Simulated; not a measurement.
# Os (P6_3/mmc, 2 atoms in the cell): phonons up a ladder of methods, part 3 of 3

Which level is worth its cost for the vibrations of Os (P6_3/mmc, 2 atoms in the cell)?

DFT PBEsol, scalar-relativistic, plane waves, PAW (the session's first sound run).

So far, highest optical mode at the zone centre (no LO-TO term) (cm⁻¹): step 4 (phonons at this level, cutoff 420 eV, spin none, PBEsol, PAW) 225; step 6 (LDA, PAW, cell volume -1.4 %) 229; step 8 (PBE, PAW, cell volume +2.8 %) 216; step 10 (PBE+D3(BJ), PAW) 226.

### 11. Relaxation at the next level, cutoff 500 eV, spin none

The meta-GGA r2SCAN uses the kinetic energy density and often gives cells nearer experiment than a GGA. The cell is relaxed at this level first, starting from the base cell; the level goes from PBEsol, PAW to r2SCAN, PAW, with a cutoff of 500 eV.

This step: DFT r2SCAN, scalar-relativistic, plane waves, PAW.

The input, input.yaml:

```yaml
crystal:
  lattice:
    - [2.7278299292, 0.0, 0.0]
    - [-1.3639149646, 2.3623700159, 0.0]
    - [0.0, 0.0, 4.3109200506]
  atoms:
    - { symbol: Os, position: [0.3333333333, 0.6666666667, 0.25] }
    - { symbol: Os, position: [0.6666666667, 0.3333333333, 0.75] }
kpoints:
  mp_grid: { grid: [18, 18, 12] }
hamiltonian:
  xc: r2scan
scf:
  occupations: { method: methfessel_paxton, width: 0.2 }
output:
  forces: true
  stress: true
  eigenvalues: true
relax:
  adjacent_minimum: "off"
  f_tol: 0.001
  max_steps: 60
  cell: { stress_tol: 0.01 }
```

Run with:

```console
dft run input.yaml --threads 4 --pin off --max-ram 16384MiB --backend cpu --events-out ev --progress --plain --runs-dir out
```

Numbers of over 12 decimals in the logs are rounded to 6 here.

What it wrote:

```text
[...]
Crystal: 2 atoms, lattice volume = 27.780 Å³
Basis set: ecut = 500 eV, 687 PW (Γ), exchange–correlation on 80×80×128 points (64 copies of the dense FFT grid, shifted against one another)
Bands: 20, of which v1, the nominal top of the filled ones, is band 16 counted from 1 (15 counted from 0)
Symmetry: 24 space group operations
[...]
k-points: 259 of 3888
[...]
--- Relaxed structure (4 steps of the walk, 3 accepted, 1 SCFs on fresh bases) ---
[...]
cell:  # Å, volume = 28.0245 Å³
    - [2.736972, 0, -2.7351989213152063e-19]
    - [-1.368486, 2.370287, 1.3675994606575976e-19]
    - [-4.322565621131694e-19, 0, 4.319833]
  atoms:
    - { symbol: Os, position: [0.333333, 0.666667, 0.25] }
    - { symbol: Os, position: [0.666667, 0.333333, 0.75] }
[key lines of the parts left out:]
SCF converged after 6 iterations
Free energy (F): -22795.263423 eV
Fermi energy:    25.766343 eV
P = ⅓ Tr σ = 0.0023 GPa (0.023 kbar)
```

The job ended after 36 s (4 threads of Arm Neoverse N1, shared host; peak memory 0.5 GiB; 2.3 min of CPU time).

Relaxation path:

```csv
step,energy less that of the first step (eV),largest force component (eV/Å),pressure (GPa),volume (Å³)
1,0.0000,0.0000,3.81,27.78
2,0.0101,0.0000,-7.48,28.54
3,-0.0027,0.0000,-0.13,28.03
4,-0.0028,0.0000,0.00,28.02
5*,-0.0029,0.0000,0.00,28.02
```

Relaxation steps marked * repeat the geometry before them on a plane-wave basis chosen anew for their cell, so energy and pressure can jump there. Relaxation step 2 was tried and not accepted.

Forces are held to the 24 operations that the run works with; a distortion that breaks them can't arise in this run.

```csv
"conventional cell, symmetrised",before,after,change
a (Å),2.728,2.737,+0.3 %
b (Å),2.728,2.737,+0.3 %
c (Å),4.311,4.320,+0.2 %
volume (Å³/atom),13.89,14.01,+0.9 %
```

The relaxed structure:

```xyz
2
Lattice="2.7370 0.0000 0.0000 -1.3685 2.3703 0.0000 0.0000 0.0000 4.3198" Properties=species:S:1:pos:R:3 pbc="T T T"
Os    0.0000    1.5802    1.0800
Os    1.3685    0.7901    3.2399
```

The volume is 14.01 Å³/atom, +0.9 % against the base level.

### 12. Phonons at this level, cutoff 500 eV, spin none

Phonons at this level's own cell.

input.yaml, the sections that differ from step 11:

```yaml
crystal:
  lattice:
    - [2.736972017, 0.0, 0.0]
    - [-1.3684860085, 2.3702872962, 0.0]
    - [0.0, 0.0, 4.3198328981]
  atoms:
    - { symbol: Os, position: [0.3333333333, 0.6666666667, 0.25] }
    - { symbol: Os, position: [0.6666666667, 0.3333333333, 0.75] }
output:
  eigenvalues: true
phonons:
  method: dfpt
# kpoints, hamiltonian, scf: as in step 11
# relax: removed
```

What it wrote:

```text
[...]
Crystal: 2 atoms, lattice volume = 28.025 Å³
Basis set: ecut = 500 eV, 687 PW (Γ), exchange–correlation on 100×100×160 points (125 copies of the dense FFT grid, shifted against one another)
Bands: 20, of which v1, the nominal top of the filled ones, is band 16 counted from 1 (15 counted from 0)
Symmetry: 24 space group operations
k-points: 1037 of 3888 (irreducible under 2 space group operations, time reversal used)
[...]
k-point 2: bands = [... 12 lower, 22.6732, 23.2411, 23.2411, 24.6280, 24.6280, 24.6958, 27.5512, 27.5512, ... 4 higher]
  k-point 1036: bands = [... 12 lower, 21.9553, 22.8902, 23.5938, 26.1508, 27.8183, 27.9854, 29.9020, 33.7877, ... 4 higher]
[...]
ASR residual: 6.382e-5 → 0.000e0 eV/Å²; symmetrization residual: 3.940e-8 eV/Å²
  ASR residual per site (eV/Å²): 6.38e-5 6.38e-5
  Γ frequencies (cm⁻¹): 0.00 0.00 0.00 166.47 166.47 222.75
[...]
[key lines of the parts left out:]
SCF converged after 9 iterations
Free energy (F): -22795.263423 eV
Fermi energy:    25.766343 eV
```

Run time: 3.8 min. Hardware: 4 threads; peak memory 2.2 GiB.

Patterns of degenerate modes are one choice out of their space. Modes at Γ:

```csv
mode,frequency (cm⁻¹),symmetry
1,0.0,acoustic
2,0.0,acoustic
3,0.0,acoustic
4,166.5,E2g
5,166.5,E2g
6,222.8,B1g
```

The highest optical mode at the zone centre (no LO-TO term) is 222.8 cm⁻¹, -2.4 cm⁻¹ against the base run, at a volume +0.9 % from the base. Acoustic zeros apart, the lowest mode solved is real, 166 cm⁻¹.

### 13. Relaxation at the next level, cutoff 420 eV, spin spin-orbit

PBE is the common GGA; it tends to give cells a little large. Spin-orbit coupling is switched on, since it can soften modes where heavy elements set the states near the gap or the Fermi level. The cell is relaxed at this level first, starting from the base cell; the level goes from PBEsol, PAW to PBE+SOC, PAW. More than one thing changes, so a shift can't be laid on one alone.

This step: DFT PBE, spin-orbit coupling, plane waves, PAW.

The input, input.yaml:

```yaml
crystal:
  lattice:
    - [2.7278299292, 0.0, 0.0]
    - [-1.3639149646, 2.3623700159, 0.0]
    - [0.0, 0.0, 4.3109200506]
  atoms:
    - { symbol: Os, position: [0.3333333333, 0.6666666667, 0.25] }
    - { symbol: Os, position: [0.6666666667, 0.3333333333, 0.75] }
kpoints:
  mp_grid: { grid: [18, 18, 12] }
hamiltonian:
  xc: pbe
  pseudopotentials: { kind: paw_fr }
scf:
  occupations: { method: methfessel_paxton, width: 0.2 }
output:
  forces: true
  stress: true
  eigenvalues: true
magnetization:
  noncollinear: true
  spin_orbit: true
relax:
  adjacent_minimum: "off"
  f_tol: 0.001
  max_steps: 60
  cell: { stress_tol: 0.01 }
```

What it wrote:

```text
[...]
non-collinear run that drives no moment, with spin-orbit: no starting moment large enough to seed its density (crystal.atoms[].spin), no starting occupations that ask for one, no magnetisation constraint and no magnetic field, so the semilocal B_xc is pinned to zero
Crystal: 2 atoms, lattice volume = 27.780 Å³
[...]
--- Relaxed structure (6 steps of the walk, 5 accepted, 2 SCFs on fresh bases) ---
[...]
cell:  # Å, volume = 28.5736 Å³
    - [2.755212, 0, -9.21409302595044e-19]
    - [-1.377606, 2.386083, 4.607046512975203e-19]
    - [-1.4561471720942082e-18, 0, 4.346342]
  atoms:
    - { symbol: Os, position: [0.333333, 0.666667, 0.25] }
    - { symbol: Os, position: [0.666667, 0.333333, 0.750000] }
[key lines of the parts left out:]
SCF converged after 6 iterations
Magnetization: |M| = 0.0000 μB,  M = (+0.0000, +0.0000, +0.0000) μB
Free energy (F): -22827.674843 eV
Fermi energy:    25.475860 eV
P = ⅓ Tr σ = -0.0001 GPa (-0.001 kbar)
```

The job ended after 2.4 min (4 threads; peak memory 0.76 GiB; 9.3 min of CPU time).

The volume is 14.29 Å³/atom, +2.9 % against the base level.

### 14. Phonons at this level, cutoff 420 eV, spin spin-orbit

Phonons at this level's own cell.

input.yaml, the sections that differ from step 13:

```yaml
crystal:
  lattice:
    - [2.7552118003, 0.0, 0.0]
    - [-1.3776059001, 2.3860834118, 0.0]
    - [0.0, 0.0, 4.346342017]
  atoms:
    - { symbol: Os, position: [0.3333333333, 0.6666666667, 0.25] }
    - { symbol: Os, position: [0.6666666667, 0.3333333333, 0.75] }
output:
  eigenvalues: true
phonons:
  method: dfpt
# kpoints, hamiltonian, scf, magnetization: as in step 13
# relax: removed
```

What it wrote:

```text
[...]
Crystal: 2 atoms, lattice volume = 28.574 Å³
Basis set: ecut = 420 eV, 573 PW (Γ), exchange–correlation on 40×40×60 points (8 copies of the dense FFT grid, shifted against one another)
Bands: 40, of which v1, the nominal top of the filled ones, is band 32 counted from 1 (31 counted from 0)
Symmetry: 24 space group operations + 24 with time reversal
[...]
k-point 2: bands = [... 28 lower, 23.4006, 23.4006, 24.3083, 24.3083, 24.3595, 24.3595, 24.6305, 24.6305, ... 12 higher]
  k-point 636: bands = [... 28 lower, 23.6488, 23.6488, 24.0935, 24.0935, 27.6124, 27.6124, 27.6139, 27.6139, ... 12 higher]
[...]
ASR residual: 1.733e-4 → 0.000e0 eV/Å²; symmetrization residual: 8.251e-10 eV/Å²
  ASR residual per site (eV/Å²): 1.73e-4 1.73e-4
  Γ frequencies (cm⁻¹): 0.00 0.00 0.00 160.20 160.20 215.01
[...]
[key lines of the parts left out:]
SCF converged after 8 iterations
Magnetization: |M| = 0.0000 μB,  M = (+0.0000, +0.0000, +0.0000) μB
Free energy (F): -22827.674843 eV
Fermi energy:    25.475859 eV
```

Elapsed: 4.2 min, on 4 threads; peak memory 4 GiB; 16 min of CPU time.

Patterns of degenerate modes are one choice out of their space. Modes at Γ:

```csv
mode,frequency (cm⁻¹),symmetry
1,0.0,acoustic
2,0.0,acoustic
3,0.0,acoustic
4,160.2,E2g
5,160.2,E2g
6,215.0,B1g
```

The highest optical mode at the zone centre (no LO-TO term) is 215.0 cm⁻¹, -10.1 cm⁻¹ against the base run, at a volume +2.9 % from the base. Acoustic zeros apart, the lowest mode solved is real, 160 cm⁻¹.

### 15. The series together

Times are for 4 threads of Arm Neoverse N1, shared host. Results by setting:

```csv
no.,level,highest optical mode at the zone centre (no LO-TO term) (cm⁻¹),volume per atom (Å³),lowest optical zone-centre mode (cm⁻¹),time,memory (GiB)
1,"PBEsol, PAW",225.1,13.89,166.3,41 s,1.2
2,"LDA, PAW",228.9,13.70,168.5,39 s,1.2
3,"PBE, PAW",215.6,14.27,160.7,42 s,1.3
4,"PBE+D3(BJ), PAW",226.3,14.01,165.1,44 s,1.2
5,"r2SCAN, PAW",222.8,14.01,166.5,3.8 min,2.2
6,"PBE+SOC, PAW",215.0,14.29,160.2,4.2 min,4.0
```

### 16. The ladder

All rungs together, with their cost.

Cost is the CPU time of the rung's last relaxation and its phonon run. Ladder, by row:

```csv
level,volume (Å³/atom),gap on mesh (eV),highest optical mode at Γ (cm⁻¹),"lowest solved mode, acoustic zeros apart (cm⁻¹)",highest frequency (cm⁻¹),zero-point energy (eV/cell),mean ε∞,core-minutes
"PBEsol, PAW",13.89,0,225.1,166.3,–,–,–,3.2
"LDA, PAW",13.7,0,228.9,168.5,–,–,–,3.6
"PBE, PAW",14.28,0,215.6,160.7,–,–,–,3.9
"PBE+D3(BJ), PAW",14.01,0,226.3,165.1,–,–,–,3.8
"r2SCAN, PAW",14.01,0,222.8,166.5,–,–,–,17
"PBE+SOC, PAW",14.29,0,215,160.2,–,–,–,24.8
```

### 17. Summary of results

* highest optical mode at the zone centre (no LO-TO term), PBEsol, PAW: 225 cm⁻¹
* highest optical mode at the zone centre (no LO-TO term), LDA, PAW: 229 cm⁻¹
* highest optical mode at the zone centre (no LO-TO term), PBE, PAW: 216 cm⁻¹
* highest optical mode at the zone centre (no LO-TO term), PBE+D3(BJ), PAW: 226 cm⁻¹
* highest optical mode at the zone centre (no LO-TO term), r2SCAN, PAW: 223 cm⁻¹
* highest optical mode at the zone centre (no LO-TO term), PBE+SOC, PAW: 215 cm⁻¹

What this shows: By the CPU time of the phonon run, the cheapest rung within 2 % of the dearest one (PBE+SOC, PAW, 215 cm⁻¹) in this frequency is PBE, PAW (216 cm⁻¹). Cost alone does not say which rung is right; that takes a measurement or a higher method. Across the rungs the highest optical mode at the zone centre (no LO-TO term) spans 215 cm⁻¹ (PBE+SOC, PAW) to 229 cm⁻¹ (LDA, PAW), a spread of 6.2 % of the base value, while the cell spans 13.70 (LDA, PAW) to 14.29 Å³/atom (PBE+SOC, PAW). The phonon runs cost from 2.4 min (LDA, PAW) to 16 min (PBE+SOC, PAW) of CPU time. The lowest optical mode at Γ spans 160 cm⁻¹ (PBE+SOC, PAW) to 169 cm⁻¹ (LDA, PAW). With no gap, or one that is small against the smearing, the frequencies hang on the k mesh and the smearing, most of all near Kohn anomalies. In the phonons the program treats the change of the C6 weights of the dispersion term with coordination only in part. These are harmonic frequencies at zero temperature: anharmonic shifts, linewidths and thermal expansion are left out.

[Logs are printed without paths, hosts, clocks, repeated set-up lines and the standing remarks that a program may print on its own settings, such as how far it seeks lower states.]

[Hosts, paths, dates, database ids (printed as entryN), source tags and the programs' standing remarks are cut or masked in the printed files.]
